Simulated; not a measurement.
## GaAs: B_T against temperature, fitted and tested on a withheld row

System: GaAs, 1 Ga and 1 As in the cell, space group F-43m. Cell as run: a = 4.013, b = 4.013, c = 4.013 Å, angles 60.0, 60.0, 60.0°, 2 atoms. From the study “Quasi-harmonic thermodynamics of GaAs (F-43m)”.

Method: DFT PBE+D3(BJ), scalar-relativistic, plane waves, PAW. Settings shared by all rows: cutoff 487.2 eV, 12×12×12 k-mesh, fixed occupations, menu sort level, 4×4×4 q-mesh. The program's warnings: phonon interpolation lacks quadrupole term and thermal expansion settings.

Quasi-harmonic; a, b, c are the run's own cell vectors.

Results; the value marked ? is withheld:

| temperature (K) | B_T (GPa) |
| --- | --- |
| 0 | 66.75 |
| 50 | 66.70 |
| 100 | 66.43 |
| 150 | 66.04 |
| 200 | 65.61 |
| 250 | 65.15 |
| 298.15 | 64.71 |
| 300 | 64.69 |
| 350 | 64.22 |
| 400 | 63.75 |
| 450 | 63.28 |
| 500 | 62.80 |
| 550 | 62.33 |
| 600 | 61.85 |
| 650 | 61.38 |
| 700 | 60.90 |
| 750 | 60.42 |
| 800 | ? |

Q: What B_T should the row at temperature = 800 K hold? Fit a suitable law to the other rows.

**Law.** Once most modes are excited, both the growth of the volume and the vibrations' own part of the curvature go almost in proportion to T, so B_T is close to a straight line. Only rows from 300 K up are used. In symbols, B_T = c0 + c1 τ, τ = T/100 K, with B_T in GPa.

**Fit.** Least squares on 10 rows: the means are 5.25 for τ and 62.562 for the value; the sums about the means are Sxx = 20.625 and Sxy = -19.57. So c1 = Sxy/Sxx = -0.94885 and c0 = 62.562 − c1 × 5.25 = 67.5435.

| temperature (K) | τ | computed | fit | computed − fit |
| --- | --- | --- | --- | --- |
| 300 | 3 | 64.69 | 64.697 | -0.007 |
| 350 | 3.5 | 64.22 | 64.223 | -0.003 |
| 400 | 4 | 63.75 | 63.748 | 0.002 |
| 450 | 4.5 | 63.28 | 63.274 | 0.006 |
| 500 | 5 | 62.80 | 62.799 | 0.001 |
| 550 | 5.5 | 62.33 | 62.325 | 0.005 |
| 600 | 6 | 61.85 | 61.850 | 0.000 |
| 650 | 6.5 | 61.38 | 61.376 | 0.004 |
| 700 | 7 | 60.90 | 60.902 | -0.002 |
| 750 | 7.5 | 60.42 | 60.427 | -0.007 |

The modulus falls by 0.949 GPa for each 100 K, 1.5 % of its value at 300 K.

**Prediction.** At temperature = 800 K, τ = 8, so the law predicts 59.953 GPa. The computed value is 59.95 GPa, within one unit of its last digit of the prediction. The row lies beyond the fitted rows, so this is an extrapolation. The miss is of the size of the rounding of the printed values.

Measured cost: 37 min on 4 threads of Arm Neoverse V1, shared host (DFPT phonons and thermal expansion, PBE+D3(BJ), GaAs, 2 atoms, k-mesh 12×12×12, cutoff 487.2 eV, q-mesh 4×4×4).

[Hosts, paths, dates, database ids (printed as entryN), source tags and the programs' standing remarks are cut or masked in the printed files.]

[A step with changed settings may run another functional than the one named; its input shows which.]

[Pressures of single members of a volume series are the stress at the run's cutoff; with an incomplete basis they can lie off −dE/dV of the same runs, and they are not shown converged.]
